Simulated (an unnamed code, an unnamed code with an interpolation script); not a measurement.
# Na3P (P6_3/mmc): what limits a Wannier interpolation of GW

How do the Wannier model and the GW settings move the interpolated bands of Na3P (P6_3/mmc)?

Method: maximally localised Wannier functions, LDA, plane waves, PAW; PAW set soft_1, in the unnamed code.

Most raw output is cut from this account.

## Step 1: The structure

It takes space group P6_3/mmc (No. 194, hexagonal). Conventional cell: a = 4.980 Å, b = 4.980 Å, c = 8.797 Å, α = 90.00°, β = 90.00°, γ = 120.00°. Nearest to Na lie 3 P at 2.88 Å and 6 Na at 3.23 Å. Nearest to Na lie 4 P at 2.93 to 3.23 Å and 7 Na at 2.94 to 3.23 Å. Nearest to P lie 11 Na at 2.88 to 3.23 Å. Farther neighbours are not listed.

The cell and positions come from the Crystallography Open Database and are kept as given unless a step says otherwise.

## Step 2: Wannier model on 12×12×4

Localised functions give a small Hamiltonian that interpolates between mesh points at no cost.

The input, input.yaml:

```yaml
crystal:
  lattice:
    - [4.98, 0.0, 0.0]
    - [-2.49, 4.3128065108, 0.0]
    - [0.0, 0.0, 8.797]
  atoms:
    - { symbol: Na, position: [0.0, 0.0, 0.25] }
    - { symbol: Na, position: [0.0, 0.0, 0.75] }
    - { symbol: Na, position: [0.3333333333, 0.6666666667, 0.583] }
    - { symbol: Na, position: [0.6666666667, 0.3333333333, 0.083] }
    - { symbol: Na, position: [0.3333333333, 0.6666666667, 0.917] }
    - { symbol: Na, position: [0.6666666667, 0.3333333333, 0.417] }
    - { symbol: P, position: [0.3333333333, 0.6666666667, 0.25] }
    - { symbol: P, position: [0.6666666667, 0.3333333333, 0.75] }
kpoints:
  mp_grid: { grid: [6, 6, 2] }
hamiltonian:
  xc: lda
  pseudopotentials: { kind: paw, paw: { folder: soft_1 }, xc_functional: pbe }
scf:
  occupations: { method: fixed }
  n_extra_bands: 100
output:
  wannier:
    kmesh: [12, 12, 4]
    projections: [{ species: Na, l: s, shell: 3 }, { species: P, l: p, shell: 3 }]
    minimise: true
    write_hr: true
    seedname: w
    conv_tol: 1.0e-06
    max_iter: 20000
    stability_check: false
    disentanglement:
      window: [0.5, 12.5]
      frozen_window: [0.5, 4.59]
      conv_tol: 1.0e-08
```

Launch:

```console
$ dft run input.yaml --threads 2 --pin off --max-ram 92160MiB --backend cuda --events-out ev --progress --plain --runs-dir out --devices 1 --max-vram 13GiB
```

The job ended after 37 s (1 × NVIDIA H100 80GB HBM3 (shared by 6 runs) with 2 threads of AMD EPYC 7R13 (Zen 3), shared host; peak memory 2.3 GiB; 51 s of CPU time).

This step gave:

- gauge-invariant spread: 47.75 Å²
- diagonal spread: 0.3191 Å²
- off-diagonal spread: 4.208 Å²
- total spread: 52.28 Å²
- least projectability: 0.1136
- localisation steps: 43
- disentanglement steps: 801
- r.m.s. interpolation error: 0.001528 eV
- r.m.s. error near the gap: 0.001494 eV

Near the gap the model misses directly solved bands by 1.5 meV r.m.s. and by 13 meV at most in the window tested. This tests the starting bands, not the corrections carried with them.

## Step 3: Wannier model on 6×6×2

input.yaml, as its differences from that of step 2:

```diff
@@ -24,3 +24,3 @@
   wannier:
-    kmesh: [12, 12, 4]
+    kmesh: [6, 6, 2]
     projections: [{ species: Na, l: s, shell: 3 }, { species: P, l: p, shell: 3 }]
```

Elapsed: 21 s, on 1 × NVIDIA H100 80GB HBM3 (shared by 6 runs) with 2 threads; peak memory 1.1 GiB.

Numbers from this step:

| Quantity | Value |
| --- | --- |
| gauge-invariant spread | 34.00 Å² |
| diagonal spread | 0.04196 Å² |
| off-diagonal spread | 1.261 Å² |
| total spread | 35.30 Å² |
| least projectability | 9.01e-6 |
| localisation steps | 1054 |
| disentanglement steps | 1493 |
| r.m.s. interpolation error | 0.01784 eV |
| r.m.s. error near the gap | 0.01852 eV |

Near the gap the model misses directly solved bands by 18.5 meV r.m.s. and by 256 meV at most in the window tested. This tests the starting bands, not the corrections carried with them.

Frozen up to 1.73 eV; above it the model need not follow the bands. The electronic bands at the labelled points (eV, zero at the valence-band top; v1 is the highest filled band, c1 the lowest empty one):

| point | v4 | v3 | v2 | v1 | c1 | c2 | c3 | c4 |
| --- | --- | --- | --- | --- | --- | --- | --- | --- |
| Γ | -0.13 | -0.13 | 0.00 | 0.00 | 0.33 | 2.87 | 4.41 | 4.75 |
| halfway | -1.11 | -0.39 | -0.22 | -0.11 | 1.88 | 3.60 | 3.96 | 4.30 |
| M | -1.13 | -0.60 | -0.58 | -0.24 | 2.82 | 3.14 | 3.25 | 4.74 |
| halfway | -1.04 | -1.00 | -0.63 | -0.62 | 2.44 | 3.58 | 3.62 | 4.55 |
| K | -1.47 | -1.03 | -0.78 | -0.78 | 1.97 | 3.98 | 4.14 | 4.17 |
| halfway | -1.25 | -0.54 | -0.32 | -0.25 | 2.22 | 3.14 | 4.02 | 4.39 |
| Γ | -0.13 | -0.13 | 0.00 | 0.00 | 0.33 | 2.87 | 4.41 | 4.75 |
| halfway | -0.11 | -0.11 | -0.02 | -0.02 | 1.17 | 2.73 | 4.32 | 4.60 |
| A | -0.07 | -0.07 | -0.07 | -0.07 | 2.15 | 2.15 | 4.34 | 4.34 |
| halfway | -0.69 | -0.69 | -0.26 | -0.26 | 2.70 | 2.70 | 4.19 | 4.19 |
| L | -0.58 | -0.58 | -0.42 | -0.42 | 2.19 | 2.19 | 4.72 | 4.72 |
| halfway | -0.95 | -0.95 | -0.43 | -0.43 | 2.57 | 2.57 | 4.41 | 4.41 |
| H | -1.43 | -1.43 | -0.38 | -0.38 | 2.88 | 2.88 | 4.16 | 4.17 |
| halfway | -0.69 | -0.69 | -0.44 | -0.44 | 2.59 | 3.04 | 3.99 | 4.34 |
| A | -0.07 | -0.07 | -0.07 | -0.07 | 2.15 | 2.15 | 4.34 | 4.34 |
| jump to L | -0.58 | -0.58 | -0.42 | -0.42 | 2.19 | 2.19 | 4.72 | 4.72 |
| halfway | -0.95 | -0.54 | -0.48 | -0.30 | 2.19 | 2.82 | 4.06 | 4.76 |
| M | -1.13 | -0.60 | -0.58 | -0.24 | 2.82 | 3.14 | 3.25 | 4.74 |
| jump to H | -1.43 | -1.43 | -0.38 | -0.38 | 2.88 | 2.88 | 4.16 | 4.17 |
| halfway | -1.60 | -1.17 | -0.57 | -0.56 | 2.25 | 3.54 | 4.18 | 4.19 |
| K | -1.47 | -1.03 | -0.78 | -0.78 | 1.97 | 3.98 | 4.14 | 4.17 |

The same for Kohn-Sham, solved directly:

| point | v4 | v3 | v2 | v1 | c1 | c2 | c3 | c4 |
| --- | --- | --- | --- | --- | --- | --- | --- | --- |
| Γ | -0.13 | -0.13 | 0.00 | 0.00 | 0.33 | 2.28 | 4.11 | 4.51 |
| M | -1.13 | -0.60 | -0.58 | -0.24 | 2.06 | 2.29 | 2.61 | 4.31 |
| K | -1.47 | -1.03 | -0.78 | -0.78 | 1.75 | 3.52 | 4.11 | 4.11 |
| Γ | -0.13 | -0.13 | 0.00 | 0.00 | 0.33 | 2.28 | 4.11 | 4.51 |
| A | -0.07 | -0.07 | -0.07 | -0.07 | 1.81 | 1.81 | 4.01 | 4.01 |
| L | -0.58 | -0.58 | -0.42 | -0.42 | 1.75 | 1.75 | 3.62 | 3.62 |
| H | -1.43 | -1.43 | -0.38 | -0.38 | 2.67 | 2.67 | 2.90 | 2.90 |
| A | -0.07 | -0.07 | -0.07 | -0.07 | 1.81 | 1.81 | 4.01 | 4.01 |
| L | -0.58 | -0.58 | -0.42 | -0.42 | 1.75 | 1.75 | 3.62 | 3.62 |
| M | -1.13 | -0.60 | -0.58 | -0.24 | 2.06 | 2.29 | 2.61 | 4.31 |
| H | -1.43 | -1.43 | -0.38 | -0.38 | 2.67 | 2.67 | 2.90 | 2.90 |
| K | -1.47 | -1.03 | -0.78 | -0.78 | 1.75 | 3.52 | 4.11 | 4.11 |

## Step 4: A faulty Wannier input

input.yaml, as its differences from that of step 3:

```diff
@@ -33,4 +33,4 @@
     disentanglement:
-      window: [0.5, 12.5]
-      frozen_window: [0.5, 4.59]
+      window: [0.5, 3.19]
+      frozen_window: [0.5, 2.99]
       conv_tol: 1.0e-08
```

Elapsed: 13 s, on 1 × NVIDIA H100 80GB HBM3 (shared by 6 runs) with 2 threads; peak memory 1.1 GiB.

The self-consistent loop converged; the step after it was not made. The program's words: output.wannier: at mesh point 0 (counted from 0) output.wannier.disentanglement.window holds 6 states for 12 functions, beside 0 of inner shells that are left out. Raise the window's top, and output.wannier.disentanglement.top_band where it is typed. No Wannier file is written

The fault put into this input: an outer window with too few states.

## Step 5: G0W0: 6×6×2 mesh, 788 empty bands, screening to 150 eV, PAW set soft_1 files

G0W0 replaces the xc potential by the self-energy, built once from these orbitals. Only a window of levels is corrected, while the sums run over the empty bands that the input names.

This step: G0W0 on LDA, plane waves, PAW; PAW set soft_1.

input.yaml, the sections that differ from step 4:

```yaml
scf:
  occupations: { method: fixed }
gw:
  n_empty_bands: 788
  ecut_chi: 150.0
  qp_bands: [v6, c2]
  screening: { model: contour_deformation }
# crystal, kpoints, hamiltonian: as in step 4
# output: removed
```

Wall time 3.2 min (1 × NVIDIA H100 80GB HBM3 (shared by 6 runs) with 2 threads); peak memory 2.3 GiB; 5.3 min of CPU time.

The G0W0 gap on the mesh is 0.891 eV.

## Step 6: G0W0: 3×3×1 mesh, 788 empty bands, screening to 150 eV, PAW set soft_1 files

input.yaml, as its differences from that of step 5:

```diff
@@ -15,3 +15,3 @@
 kpoints:
-  mp_grid: { grid: [6, 6, 2] }
+  mp_grid: { grid: [3, 3, 1] }
 hamiltonian:
```

Wall time 22 s (1 × NVIDIA H100 80GB HBM3 (shared by 6 runs) with 2 threads); peak memory 1.5 GiB.

The G0W0 gap on the mesh is 0.824 eV.

## Step 7: G0W0: 6×6×2 mesh, 366 empty bands, screening to 90 eV, PAW set soft_1 files

input.yaml, as its differences from that of step 6:

```diff
@@ -15,3 +15,3 @@
 kpoints:
-  mp_grid: { grid: [3, 3, 1] }
+  mp_grid: { grid: [6, 6, 2] }
 hamiltonian:
@@ -22,4 +22,4 @@
 gw:
-  n_empty_bands: 788
-  ecut_chi: 150.0
+  n_empty_bands: 366
+  ecut_chi: 90
   qp_bands: [v6, c2]
```

Run time: 62 s. Hardware: 1 × NVIDIA H100 80GB HBM3 (shared by 6 runs) with 2 threads; peak memory 1.6 GiB; 92 s of CPU time.

The G0W0 gap on the mesh is 0.841 eV.

## Step 8: G0W0: 6×6×2 mesh, 788 empty bands, screening to 150 eV, plasmon pole, PAW set soft_1 files

input.yaml, as its differences from that of step 7:

```diff
@@ -22,5 +22,5 @@
 gw:
-  n_empty_bands: 366
-  ecut_chi: 90
+  n_empty_bands: 788
+  ecut_chi: 150.0
   qp_bands: [v6, c2]
-  screening: { model: contour_deformation }
+  screening: { model: godby_needs }
```

Elapsed: 2.8 min, on 1 × NVIDIA H100 80GB HBM3 (shared by 6 runs) with 2 threads; peak memory 8.9 GiB; 4.6 min of CPU time.

The G0W0 gap on the mesh is 0.932 eV.

## Step 9: Interpolated results

Times are wall times on 1 × NVIDIA H100 80GB HBM3 (shared by 6 runs) with 2 threads of AMD EPYC 7R13 (Zen 3), shared host, good to a factor of about two.

| GW mesh | empty bands | cutoff (eV) | frequency | gap on mesh (eV) | gap over zone (eV) | direct gap (eV) | valence width (eV) | GW time |
| --- | --- | --- | --- | --- | --- | --- | --- | --- |
| 6×6×2 | 788 | 150 | contour deformation | 0.891 | 0.891 | 0.891 | 2.115 | 3.2 min |
| 3×3×1 | 788 | 150 | contour deformation | 0.824 | 0.854 | 0.854 | 2.128 | 22 s |
| 6×6×2 | 366 | 90 | contour deformation | 0.841 | 0.841 | 0.841 | 2.177 | 62 s |
| 6×6×2 | 788 | 150 | plasmon pole | 0.932 | 0.932 | 0.932 | 2.303 | 2.8 min |

## Step 10: Summary of results

```
6×6×2 mesh, 788 empty bands, screening to 150 eV, PAW set soft_1 files               : 0.89 eV
3×3×1 mesh, 788 empty bands, screening to 150 eV, PAW set soft_1 files               : 0.85 eV
6×6×2 mesh, 366 empty bands, screening to 90 eV, PAW set soft_1 files                : 0.84 eV
6×6×2 mesh, 788 empty bands, screening to 150 eV, plasmon pole, PAW set soft_1 files : 0.93 eV
```

The largest change, −0.05 eV in the gap over the zone, comes with 6×6×2 mesh, 366 empty bands, screening to 90 eV, PAW set soft_1 files. The first run is a reference, not a converged one, and where a row moves several settings no single cause can be named. Rows on another GW mesh add that mesh's corrections to the bands of the one model. Coarser Wannier mesh (6×6×2): the miss near the gap goes from 1 (the model on 12×12×4) to 19 meV and the total spread from 52.3 to 35.3 Å². With 3×3×1 mesh, 788 empty bands, screening to 150 eV, PAW set soft_1 files the gap over the zone moves by −0.04 eV and that on the mesh by −0.07 eV. With 6×6×2 mesh, 366 empty bands, screening to 90 eV, PAW set soft_1 files the gap over the zone moves by −0.05 eV and that on the mesh by −0.05 eV. With 6×6×2 mesh, 788 empty bands, screening to 150 eV, plasmon pole, PAW set soft_1 files the gap over the zone moves by +0.04 eV and that on the mesh by +0.04 eV. Gaps over the zone and on the mesh differ where an edge lies off the mesh, or where a GW run starts from another density: the starting gap over the zone is 0.332 eV, on the GW meshes it is 0.332 eV and 0.301 eV. The 6×6×2 mesh is coarse for this cell (its supercell is 18 Å along the shortest edge). The RPA ε∞ on it, from the LDA start, is 18.20 and 37.29; such meshes misread the long-range screening, most where the gap is narrow. The RPA ε∞ on this mesh reaches over 25; with a narrow direct gap a coarse mesh can overstate it, and the correction is then too small.

[Paths, hosts, dates, memory and timing lines, banners, echoed tables and standing remarks are left out of the program output.]

[Logs are printed without paths, hosts, clocks, repeated set-up lines and the standing remarks that a program may print on its own settings, such as how far it seeks lower states.]

[Runs of the session that timed out or met a known fault of the program may be left out.]

[Hosts, paths, dates, database ids (printed as entryN), source tags and the programs' standing remarks are cut or masked in the printed files.]
